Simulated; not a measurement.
# Bands by layer and vacuum level of bilayer T-CdCl2

How far below the vacuum do the levels of bilayer T-CdCl2 lie, and where along the normal do they sit?

Main program and level: unnamed code; DFT, PBEsol, plane-wave PAW, default files, scalar-relativistic, in the first sound run; inputs show where later runs differ.

**1. Starting point**

The cell holds 6 atoms: 4 Cl and 2 Cd. Cell: a = 3.850 Å, b = 3.850 Å, c = 23.730 Å, α = 90.0°, β = 90.0°, γ = 120.0°. It derives from CdCl2. How the cell was made: sheets cut from a layered crystal; 2 sheets. Regions: L1, 1 atom (1 Cl); L2, 1 atom (1 Cd); L3, 1 atom (1 Cl); rest, 3 atoms (2 Cl and 1 Cd). Vacuum lies along c.

**2. Relaxation**

The cut or typed positions aren't at rest, and spectra shift with geometry, so the relaxation comes first. A dispersion term is on, which sets the spacing of the sheets.

input.yaml reads:

```yaml
crystal:
  lattice:
    - [3.85, 0.0, 0.0]
    - [-1.925, 3.334197805, 0.0]
    - [0.0, 0.0, 23.73]
  atoms:
    - { symbol: Cl, position: [0.0, 0.0, 0.683944374] }
    - { symbol: Cd, position: [0.333333333, 0.666666667, 0.622629583] }
    - { symbol: Cl, position: [0.666666667, 0.333333333, 0.561314791] }
    - { symbol: Cl, position: [0.333333333, 0.666666667, 0.438685209] }
    - { symbol: Cd, position: [0.666666667, 0.333333333, 0.377370417] }
    - { symbol: Cl, position: [0.0, 0.0, 0.316055626] }
kpoints:
  mp_grid: { grid: [6, 6, 1] }
scf:
  occupations: { method: fermi_dirac, width: 0.02 }
  n_extra_bands: 8
hamiltonian:
  xc: pbesol
  pseudopotentials: { kind: paw }
  dispersion: d3bj
output:
  forces: true
  write_potential: true
  volumetric_format: []
relax:
  f_tol: 0.03
  max_steps: 45
```

Started as:

```
> dft run input.yaml --threads 4 --pin off --max-ram 10240MiB --backend cpu --events-out ev --progress --plain --runs-dir out
```

Numbers of over 12 decimals in the logs are rounded to 6 here.

The program printed:

```text
scf.n_extra_bands = 8 over 34 filled bands (N_el = 68.0): the run solves 42 bands
Engine: dft, aarch64-unknown-linux-gnu
Pseudopotentials: kind: paw
Pseudopotential: Cl, paw, valence charge 7, recommended cutoff 420 eV (normal), Cl.paw
Pseudopotential: Cd, paw, valence charge 20, recommended cutoff 420 eV (normal), Cd.paw
Functional definition: PBEsol
  exchange = pbesol_x
  correlation = pbesol_c
Crystal: 6 atoms, lattice volume = 304.614 Å³
Basis set: ecut = 420 eV, 5971 PW (Γ), exchange–correlation on 54×54×320 points (8 copies of the dense FFT grid, shifted against one another)
Bands: 42, of which v1, the nominal top of the filled ones, is band 34 counted from 1 (33 counted from 0)
Symmetry: 12 space group operations
Space group: P-3m1 (ITA 164), of the structure as read, at distance tolerance 6.7e-5 Å
k-points: 7 of 36
Non-local potential: Cl, projectors of the file, l = 0: 2, l = 1: 2, l = 2: 2
Non-local potential: Cd, projectors of the file, l = 0: 3, l = 1: 2, l = 2: 2, l = 3: 1
PAW form: soft (Blöchl's): semilocal exchange-correlation on the pseudo side does not see the compensation charge
PAW frozen core: Cl, regenerated for the run's functional, and the local potential with it (the file was generated under x = pbe(κ = 0.804, μ = 0.219515), c = pbe(β = 0.066725))
PAW frozen core: Cd, regenerated for the run's functional, and the local potential with it (the file was generated under x = pbe(κ = 0.804, μ = 0.219515), c = pbe(β = 0.066725))
PAW one-centre angular grid: Cl, 110 points (default); XC on 64 Gauss nodes
PAW one-centre angular grid: Cd, 590 points (default); XC on 64 Gauss nodes
Initial density: superposition of atomic densities (neutral atoms: chi_scale 0, normalization atom), corrected by the library's trained network
Initial wavefunctions: pseudopotential atomic-orbital guess
Functional: x = pbesol(κ = 0.804, μ = 0.123457), c = pbesol(β = 0.046)
SCF iter   1: F=—  HF=-20618.823554 eV  |F-HF|=—  |Δ(HF+E_count)|=         —  Δρ=3.62e-3  dr2=5.49e-2  ethr=1.77e-3  ⟨swp⟩=13.0  Hψ=1604  notcnv=0  defer=1
preconditioner: auto → Resta (q_TF=auto, 2.125 Å⁻¹)  ε∞=2.5  [insulator: Δε(μ)=3.560 eV  Ē_g=12.378 eV  σ=0.020 eV  W_gap=1.00  n_scr=58 (ndim 8)  ℏωp=15.3 eV  f_vac=0.527  D(μ)=0.00/eV (n_scr^D=0)  ε∞_Penn≈2.5  vacuum switching on, ρ_ref=1.1e-2 e/Å³]
SCF iter   2: F=—  HF=-20618.807270 eV  |F-HF|=—  |Δ(HF+E_count)|=   1.63e-2  Δρ=1.13e-3  dr2=4.30e-3  ethr=8.07e-5  ⟨swp⟩=2.7  Hψ=547  notcnv=0  defer=24
SCF iter   3: F=—  HF=-20618.806557 eV  |F-HF|=—  |Δ(HF+E_count)|=   7.12e-4  Δρ=3.43e-4  dr2=2.65e-4  ethr=6.32e-6  ⟨swp⟩=2.1  Hψ=385  notcnv=0  defer=24
SCF iter   4: F=—  HF=-20618.806620 eV  |F-HF|=—  |Δ(HF+E_count)|=   6.23e-5  Δρ=8.58e-5  dr2=6.00e-5  ethr=3.89e-7  ⟨swp⟩=2.0  Hψ=355  notcnv=0  defer=24
iter 5 did not close the SCF: its close was put off for the readings that it lacked (scf_convergence_deferred on its scf_iter line)
SCF iter   5: F=-20618.806616 eV  HF=-20618.806614 eV  |F-HF|=1.41e-6  |Δ(HF+E_count)|=   5.17e-6  Δρ=2.51e-5  dr2=2.94e-6  ethr=8.82e-8  ⟨swp⟩=2.0  Hψ=344  notcnv=0  defer=24
SCF iter   6: F=-20618.806617 eV  HF=-20618.806617 eV  |F-HF|=2.13e-7  |Δ(HF+E_count)|=   2.13e-6  Δρ=8.22e-6  dr2=1.96e-7  ethr=4.32e-9  ⟨swp⟩=9.3  Hψ=2252  notcnv=0
SCF 1 converged in 6 iterations: F = -20618.806617 eV  dr2 = 1.96e-7
  greatest PAW one-centre occupation: 1.000 electrons in one spin orbital (limit 2), on the Cd atom at site 4 (counted from 0), in its partial waves of l = 0
relax step   1: F+E_penalty+E_count = -20618.80661684 eV  Δ(F+E_penalty+E_count) = +0.000e0 eV  max|allowed force component| = 2.996e-1 eV/Å  Δτ_max = 0.0000 Å  (6 SCF iters, dr2 threshold 2.25e-5 eV, accepted)
Initial density: handed on by an earlier stage of this run
Initial wavefunctions: those handed on with the density
iter 1 solved again at ethr=7.19e-5 eV; its pass at ethr=3.10e-3 eV (dr2=4.89e-2 eV) is discarded
SCF iter   1: F=—  HF=-20618.834767 eV  |F-HF|=—  |Δ(HF+E_count)|=         —  Δρ=4.21e-3  dr2=5.09e-2  ethr=7.19e-5  ⟨swp⟩=2.1  Hψ=1282  notcnv=0  defer=24
preconditioner: auto → Resta (q_TF=auto, 2.125 Å⁻¹)  ε∞=2.5  [insulator: Δε(μ)=3.782 eV  Ē_g=12.663 eV  σ=0.020 eV  W_gap=1.00  n_scr=58 (ndim 8)  ℏωp=15.3 eV  f_vac=0.541  D(μ)=0.00/eV (n_scr^D=0)  ε∞_Penn≈2.5  vacuum switching on, ρ_ref=1.2e-2 e/Å³]
SCF iter   2: F=—  HF=-20618.825405 eV  |F-HF|=—  |Δ(HF+E_count)|=   9.36e-3  Δρ=2.28e-3  dr2=1.14e-2  ethr=7.19e-5  ⟨swp⟩=2.0  Hψ=367  notcnv=0  defer=24
SCF iter   3: F=—  HF=-20618.824187 eV  |F-HF|=—  |Δ(HF+E_count)|=   1.22e-3  Δρ=4.02e-4  dr2=4.36e-4  ethr=1.67e-5  ⟨swp⟩=2.4  Hψ=428  notcnv=0  defer=24
SCF iter   4: F=—  HF=-20618.824323 eV  |F-HF|=—  |Δ(HF+E_count)|=   1.37e-4  Δρ=1.11e-4  dr2=2.90e-5  ethr=6.41e-7  ⟨swp⟩=2.0  Hψ=428  notcnv=0  defer=24
SCF iter   5: F=-20618.824330 eV  HF=-20618.824331 eV  |F-HF|=1.12e-6  |Δ(HF+E_count)|=   7.57e-6  Δρ=3.88e-5  dr2=3.97e-6  ethr=8.25e-9  ⟨swp⟩=11.4  Hψ=2666  notcnv=0
SCF 2 converged in 5 iterations: F = -20618.824330 eV  dr2 = 3.97e-6
relax step   2: F+E_penalty+E_count = -20618.82432987 eV  Δ(F+E_penalty+E_count) = -1.771e-2 eV  max|allowed force component| = 2.682e-1 eV/Å  Δτ_max = 0.1931 Å  (5 SCF iters, dr2 threshold 5.61e-6 eV, accepted)
SCF iter   1: F=—  HF=-20618.841224 eV  |F-HF|=—  |Δ(HF+E_count)|=         —  Δρ=3.05e-3  dr2=1.94e-2  ethr=3.75e-4  ⟨swp⟩=5.7  Hψ=867  notcnv=0  defer=24
preconditioner: auto → Resta (q_TF=auto, 2.125 Å⁻¹)  ε∞=2.5  [insulator: Δε(μ)=3.647 eV  Ē_g=12.554 eV  σ=0.020 eV  W_gap=1.00  n_scr=58 (ndim 8)  ℏωp=15.3 eV  f_vac=0.543  D(μ)=0.00/eV (n_scr^D=0)  ε∞_Penn≈2.5  vacuum switching on, ρ_ref=1.1e-2 e/Å³]
SCF iter   2: F=—  HF=-20618.839117 eV  |F-HF|=—  |Δ(HF+E_count)|=   2.11e-3  Δρ=1.66e-3  dr2=5.28e-3  ethr=2.85e-5  ⟨swp⟩=2.1  Hψ=472  notcnv=0  defer=24
SCF iter   3: F=—  HF=-20618.839086 eV  |F-HF|=—  |Δ(HF+E_count)|=   3.05e-5  Δρ=2.77e-4  dr2=4.13e-4  ethr=7.76e-6  ⟨swp⟩=3.0  Hψ=484  notcnv=0  defer=24
SCF iter   4: F=—  HF=-20618.839123 eV  |F-HF|=—  |Δ(HF+E_count)|=   3.67e-5  Δρ=7.09e-5  dr2=9.80e-6  ethr=6.07e-7  ⟨swp⟩=2.0  Hψ=351  notcnv=0  defer=24
SCF iter   5: F=-20618.839128 eV  HF=-20618.839128 eV  |F-HF|=3.22e-7  |Δ(HF+E_count)|=   5.02e-6  Δρ=2.49e-5  dr2=2.34e-6  ethr=6.61e-9  ⟨swp⟩=11.0  Hψ=2273  notcnv=0
SCF 3 converged in 5 iterations: F = -20618.839128 eV  dr2 = 2.34e-6
  Residual-converged pass: ⟨swp⟩=1.0  Hψ=322  notcnv=0  max |occ|·‖R‖ = 6.8e-9 eV (tolerance 1.0e-8 eV)  dr2=2.34e-6  dr2_onsite=5.18e-8  max |Δocc| = 0.0e0
relax step   3: F+E_penalty+E_count = -20618.83912768 eV  Δ(F+E_penalty+E_count) = -1.480e-2 eV  max|allowed force component| = 6.959e-2 eV/Å  Δτ_max = 0.1218 Å  (5 SCF iters, dr2 threshold 4.49e-6 eV, accepted)
SCF iter   1: F=—  HF=-20618.843763 eV  |F-HF|=—  |Δ(HF+E_count)|=         —  Δρ=1.53e-3  dr2=4.34e-3  ethr=6.92e-5  ⟨swp⟩=5.1  Hψ=836  notcnv=0  defer=24
preconditioner: auto → Resta (q_TF=auto, 2.125 Å⁻¹)  ε∞=2.5  [insulator: Δε(μ)=3.697 eV  Ē_g=12.559 eV  σ=0.020 eV  W_gap=1.00  n_scr=58 (ndim 8)  ℏωp=15.3 eV  f_vac=0.540  D(μ)=0.00/eV (n_scr^D=0)  ε∞_Penn≈2.5  vacuum switching on, ρ_ref=1.1e-2 e/Å³]
SCF iter   2: F=—  HF=-20618.843396 eV  |F-HF|=—  |Δ(HF+E_count)|=   3.66e-4  Δρ=8.26e-4  dr2=1.23e-3  ethr=6.39e-6  ⟨swp⟩=1.9  Hψ=366  notcnv=0  defer=24
SCF iter   3: F=—  HF=-20618.843415 eV  |F-HF|=—  |Δ(HF+E_count)|=   1.82e-5  Δρ=1.67e-4  dr2=2.21e-4  ethr=1.81e-6  ⟨swp⟩=2.3  Hψ=437  notcnv=0  defer=24
SCF iter   4: F=—  HF=-20618.843382 eV  |F-HF|=—  |Δ(HF+E_count)|=   3.24e-5  Δρ=3.78e-5  dr2=1.73e-6  ethr=3.25e-7  ⟨swp⟩=2.1  Hψ=345  notcnv=0  defer=24
SCF iter   5: F=—  HF=-20618.843439 eV  |F-HF|=—  |Δ(HF+E_count)|=   5.69e-5  Δρ=9.71e-6  dr2=2.41e-7  ethr=2.55e-9  ⟨swp⟩=2.1  Hψ=456  notcnv=0  defer=24
SCF iter   6: F=-20618.843439 eV  HF=-20618.843439 eV  |F-HF|=1.20e-8  |Δ(HF+E_count)|=   1.17e-7  Δρ=2.12e-6  dr2=1.08e-8  ethr=1.47e-10  ⟨swp⟩=9.1  Hψ=1887  notcnv=0
SCF 4 converged in 6 iterations: F = -20618.843439 eV  dr2 = 1.08e-8
relax step   4: F+E_penalty+E_count = -20618.84343933 eV  Δ(F+E_penalty+E_count) = -4.312e-3 eV  max|allowed force component| = 1.419e-2 eV/Å  Δτ_max = 0.0463 Å  (6 SCF iters, accepted)
NSCF: frozen V_eff on 7 k-points
the band table was solved once a step of the walk had ended and its energy, with any forces and stress, was formed, with the checks that follow a solve (1762 applications of the Hamiltonian). They found nothing against the state; the energy, forces and stress were not computed again (output.eigenvalues in the input reference)
WARN: The output density's exchange-correlation potential varies sharply where the density is thin. Do not read a vacuum level from v_tot or v_xc, or from such a field of the output density. On a cell that repeats whose density bears no net charge and no dipole along the vacuum's axis use v_es (v_loc + v_h of the components); under efield.dipole_correction with no amplitude use v_es + v_field, which holds any externa [...]
SCF converged after 6 iterations
Free energy (F): -20618.843439 eV
Harris-Foulkes:  -20618.843439 eV  (|F-HF|=1.20e-8)
Internal energy: -20618.843439 eV  (E = F + TS)
E sigma→0 (E₀):  -20618.843439 eV
Fermi energy:    -0.297639 eV
--- Per-component energies (eV) ---
  E_band       = -1543.319727
  E_kinetic    = 1651.765181
  E_local      = -51399.234155  (includes V_loc(G=0)·N_el)
  E_nonlocal   = 193.159163
  E_hartree    = 25004.533915
  E_xc         = -772.205880
  E_vxc        = -924.101139  (∫ρ·V_xc dr)
  E_paw        = -10598.375129  (= ΣΔE_a)
  E_vpaw       = -1073.973643  (= ΣTr[D̂ρ^β])
  E_aug_tail   = 0.000400  (compensation charges beyond the density's cutoff)
  E_ewald      = 15301.518414
  E_disp       = -1.002996  (pairwise vdW)
  E_core_change = 0.997648  (= ΣΔE_core)
  E_smearing   = -0.000000  (= −TS)
  E_closure    = 0.000000  (closes the sum)
  Σ components = -20618.843439   (vs F -20618.843439, Δ=0.00e0)
--- Forces (eV/Å), atoms counted from 1 ---
  atom   1  Cl    -0.00000000     0.00000000     0.00798072
  atom   2  Cd    -0.00000000    -0.00000000     0.01418872
  atom   3  Cl     0.00000000    -0.00000000    -0.00021340
  atom   4  Cl    -0.00000000     0.00000000     0.00021340
  atom   5  Cd     0.00000000     0.00000000    -0.01418872
  atom   6  Cl    -0.00000000    -0.00000000    -0.00798072
  max |Σ_I F_I| component: 7.40e-17 eV/Å
--- Band table (eV; the first three rows and the last of 7) ---
  k-point 0: bands = [... 30 lower, -2.2979, -2.2979, -2.2188, -2.2188, 1.5240, 2.1687, 3.8166, 3.9228, ... 4 higher]
  k-point 1: bands = [... 30 lower, -2.7096, -2.3353, -2.3272, -2.2216, 2.2668, 2.6097, 4.5501, 4.7338, ... 4 higher]
  k-point 2: bands = [... 30 lower, -2.7022, -2.3747, -2.2345, -2.2095, 2.6962, 2.8847, 4.6112, 5.1142, ... 4 higher]
  k-point 6: bands = [... 30 lower, -2.6081, -2.4926, -2.4926, -2.3767, 3.2457, 3.2457, 6.1212, 6.3443, ... 4 higher]
--- Relaxed structure (4 steps of the walk, 4 accepted, 0 SCFs on fresh bases) ---
  F+E_penalty+E_count = -20618.84343933 eV   max|allowed force component| = 1.419e-2 eV/Å
  atoms:
    - { symbol: Cl, position: [0, 0, 0.675624] }
    - { symbol: Cd, position: [0.333333, 0.666667, 0.616366] }
    - { symbol: Cl, position: [0.666667, 0.333333, 0.557822] }
    - { symbol: Cl, position: [0.333333, 0.666667, 0.442178] }
    - { symbol: Cd, position: [0.666667, 0.333333, 0.383634] }
    - { symbol: Cl, position: [0, 0, 0.324376] }
```

Run time: 5.1 s. Hardware: 4 threads of Arm Neoverse V1, shared host; peak memory 0.7 GiB; 19 s of CPU time.

The steps of the relaxation:

```tsv
step	energy less that of the first step (eV)	largest force component (eV/Å)
1	0.0000	0.2996
2	-0.0177	0.2682
3	-0.0325	0.0696
4	-0.0368	0.0142
```

Forces are held to the 12 operations that the run works with; a distortion that breaks them can't arise in this run.

The atoms that moved most (Å):

```tsv
atom	dx	dy	dz	length
Cl1	0.000	0.000	-0.197	0.197
Cl6	0.000	0.000	0.197	0.197
Cd5	0.000	0.000	0.149	0.149
Cd2	0.000	0.000	-0.149	0.149
Cl3	0.000	0.000	-0.083	0.083
Cl4	0.000	0.000	0.083	0.083
```

The relaxed structure:

```cif
data_structure
_symmetry_space_group_name_H-M 'P 1'
_symmetry_Int_Tables_number 1
_cell_length_a 3.8500
_cell_length_b 3.8500
_cell_length_c 23.7300
_cell_angle_alpha 90.000
_cell_angle_beta 90.000
_cell_angle_gamma 120.000
_cell_volume 304.61
loop_
_atom_site_label
_atom_site_type_symbol
_atom_site_fract_x
_atom_site_fract_y
_atom_site_fract_z
_atom_site_occupancy
Cl1 Cl 0.00000 0.00000 0.67562 1
Cd2 Cd 0.33333 0.66667 0.61637 1
Cl3 Cl 0.66667 0.33333 0.55782 1
Cl4 Cl 0.33333 0.66667 0.44218 1
Cd5 Cd 0.66667 0.33333 0.38363 1
Cl6 Cl 0.00000 0.00000 0.32438 1
```

Numbers from this step:

```
free energy                                                         : -20618.8434 eV
Fermi energy                                                        : -0.2976 eV
symmetry operations                                                 : 12
gap on the k-mesh                                                   : 3.693 eV
ionisation potential, upper face                                    : 7.895 eV
upper vacuum level less the lowest empty level (Kohn–Sham affinity) : 4.202 eV
ionisation potential, lower face                                    : 7.895 eV
```

The relaxation ends 6.1 meV an atom lower, with a largest force component of 0.014 eV/Å.

**3. Bands by layer**

The main run: bands along the zone's path, each state's share in the top and middle regions, the DOS and the planar potential.

input.yaml reads:

```yaml
crystal:
  lattice:
    - [3.8500000002, 0.0, 0.0]
    - [-1.9250000001, 3.3341978048, 0.0]
    - [0.0, 0.0, 23.73]
  atoms:
    - { symbol: Cl, position: [0.0, 0.0, 0.675623649] }
    - { symbol: Cd, position: [0.3333333333, 0.6666666667, 0.6163664424] }
    - { symbol: Cl, position: [0.6666666667, 0.3333333333, 0.5578218146] }
    - { symbol: Cl, position: [0.3333333333, 0.6666666667, 0.4421781854] }
    - { symbol: Cd, position: [0.6666666667, 0.3333333333, 0.3836335576] }
    - { symbol: Cl, position: [0.0, 0.0, 0.324376351] }
kpoints:
  mp_grid: { grid: [12, 12, 1] }
scf:
  occupations: { method: fermi_dirac, width: 0.02 }
  n_extra_bands: 10
hamiltonian:
  xc: pbesol
  pseudopotentials: { kind: paw }
output:
  forces: true
  write_potential: true
  volumetric_format: []
  efg: { contact_densities: true }
  dos:
    projected: true
    de: 0.05
    e_range: [-30, 12]
    method: { smearing: { sigma: 0.12, scheme: gaussian } }
  eigenstates:
    kpoints:
      - [0.33333333, 0.33333333, 0.0]
      - [0.31666667, 0.31666667, 0.0]
      - [0.3, 0.3, 0.0]
      - [0.28333333, 0.28333333, 0.0]
      - [0.26666667, 0.26666667, 0.0]
      - [0.25, 0.25, 0.0]
      # [... 40 more points ...]
      - [0.36666667, 0.26666667, 0.0]
      - [0.35, 0.3, 0.0]
    e_range: [-8.0, 6.0]
    unfold:
      supercell_matrix: [[1, 0, 0], [0, 1, 0], [0, 0, 1]]
      layers:
        axis: 3
        edges: [0.155814, 0.412906, 0.413006, 0.586994, 0.587094, 0.844186]
```

The program printed:

```text
[...]
Cd: output.efg is read without spin–orbit coupling, which moves field gradients at and beside such atoms by some per cent and up to a factor of two; PAW files take it under magnetization.noncollinear and magnetization.spin_orbit
[...]
Crystal: 6 atoms, lattice volume = 304.614 Å³
Basis set: ecut = 420 eV, 5971 PW (Γ), exchange–correlation on 54×54×320 points (8 copies of the dense FFT grid, shifted against one another)
Bands: 44, of which v1, the nominal top of the filled ones, is band 34 counted from 1 (33 counted from 0)
Symmetry: 12 space group operations
[...]
k-points: 19 of 144
[...]
SCF iter   1: F=—  HF=-20617.856554 eV  |F-HF|=—  |Δ(HF+E_count)|=         —  Δρ=3.56e-3  dr2=4.82e-2  ethr=1.77e-3  ⟨swp⟩=12.1  Hψ=4517  notcnv=0  defer=5
[...]
SCF iter   8: F=-20617.840706 eV  HF=-20617.840706 eV  |F-HF|=9.46e-11  |Δ(HF+E_count)|=   2.11e-8  Δρ=8.16e-7  dr2=1.86e-9  ethr=1.06e-10  ⟨swp⟩=10.3  Hψ=5656  notcnv=0
SCF 1 converged in 8 iterations: F = -20617.840706 eV  dr2 = 1.86e-9
[...]
NSCF: frozen V_eff on 48 k-points
SCF converged after 8 iterations
an eigenvalue changed by more than its tolerance at an iteration that met the thresholds in force, so the SCF went on 1 time: the last check found none over its tolerance
Free energy (F): -20617.840706 eV
[...]
Internal energy: -20617.840706 eV  (E = F + TS)
E sigma→0 (E₀):  -20617.840706 eV
Fermi energy:    -0.283972 eV
[...]
--- Forces (eV/Å), atoms counted from 1 ---
  atom   1  Cl     0.00000000     0.00000000     0.04579044
  atom   2  Cd     0.00000000     0.00000000     0.07008035
  atom   3  Cl    -0.00000000    -0.00000000     0.02217636
  atom   4  Cl     0.00000000     0.00000000    -0.02217636
  atom   5  Cd    -0.00000000    -0.00000000    -0.07008035
  atom   6  Cl     0.00000000    -0.00000000    -0.04579044
  max |Σ_I F_I| component: 4.63e-17 eV/Å
--- PAW observables at the nuclei: V_zz in 10²¹ V/m², potentials from the cell's mean, atoms counted from 1 ---
  atom   1  Cl V_zz =    -3.950835   η = 0.0000   by run symmetry: allowed
            electrostatic potential = -1768.559997 V   contact ρ = 24019.147595 e/Å³
  atom   2  Cd V_zz =    +2.669664   η = 0.0000   by run symmetry: allowed
            electrostatic potential = -7695.688840 V   contact ρ = 1034340.323124 e/Å³
  atom   3  Cl V_zz =    -3.983712   η = 0.0000   by run symmetry: allowed
            electrostatic potential = -1768.505086 V   contact ρ = 24019.343500 e/Å³
  atom   4  Cl V_zz =    -3.983712   η = 0.0000   by run symmetry: allowed
            electrostatic potential = -1768.505086 V   contact ρ = 24019.343500 e/Å³
  atom   5  Cd V_zz =    +2.669664   η = 0.0000   by run symmetry: allowed
            electrostatic potential = -7695.688840 V   contact ρ = 1034340.323124 e/Å³
  atom   6  Cl V_zz =    -3.950835   η = 0.0000   by run symmetry: allowed
            electrostatic potential = -1768.559997 V   contact ρ = 24019.147595 e/Å³
--- Band table (eV; the first three rows and the last of 19) ---
  k-point 0: bands = [... 30 lower, -2.2981, -2.2981, -2.2190, -2.2190, 1.5238, 2.1686, 3.8165, 3.9227, ... 6 higher]
  k-point 1: bands = [... 30 lower, -2.4099, -2.3468, -2.3103, -2.2210, 1.7525, 2.3091, 4.0529, 4.1666, ... 6 higher]
  k-point 2: bands = [... 30 lower, -2.7098, -2.3355, -2.3274, -2.2218, 2.2666, 2.6095, 4.5500, 4.7337, ... 6 higher]
  k-point 18: bands = [... 30 lower, -2.6083, -2.4928, -2.4928, -2.3769, 3.2456, 3.2456, 6.1211, 6.3442, ... 6 higher]
```

The job ended after 14 s (4 threads; peak memory 0.86 GiB; 52 s of CPU time).

In the SCF lines HF is the Harris–Foulkes energy and dr2 the Hartree energy of the density residual, in eV; the loop may stop once dr2 is under the threshold and the program's other checks hold. Hψ counts applications of the Hamiltonian.

Numbers from this step:

```yaml
free_energy: -20617.8407 eV
fermi_energy: -0.2840 eV
gap_on_the_k_mesh: 3.691 eV
zero_of_energy: valence-band maximum
share_of_occupied_states_in_no_projected_shell: 0.0072 of the occupied states in the window
ionisation_potential_upper_face: 7.893 eV
ionisation_potential_lower_face: 7.893 eV
```

A(k,E), total over k along the path and E. Zero: valence-band maximum.

Ten even steps from '0' (0.0 eV⁻¹) to '9' (7.0 eV⁻¹), each cell a mean:
```
233444430000000001322211223433
000000013221011233212233220000
000000000121112200000000000000
000000000002220000000000000000
000000000000000000000000000000
000000000000000000000000000000
000000000000000000000000000000
000000000000000000000000000000
000000000000000000000000000000
000000000000000000000000000000
233333334578987666666666544332
776667789888988764444444455567
001245446998789998643222221100
234433575210000244466766654332
876666420000000001331111124678
444321001222222210023432234444
011223443222222234433333332110
444321000000000000012233334444
000000000000000000000000000000
000000000000000000000000000000
000000000000000000000000000000
222211111111111111112345543222
```
Columns: k along the path (Å⁻¹) from 0 to 2.57; rows upwards: E (eV) from -5.82 to 5.37.

(Continued in part 2 of 3.)

[Logs are printed without paths, hosts, clocks, repeated set-up lines and the standing remarks that a program may print on its own settings, such as how far it seeks lower states.]

[Hosts, paths, dates, database ids (printed as entryN), source tags and the programs' standing remarks are cut or masked in the printed files.]

[Maps of the electrostatic potential energy from the program leave out the sawtooth potential of an applied field or a dipole correction, so their vacuum need not be flat; work functions include it.]
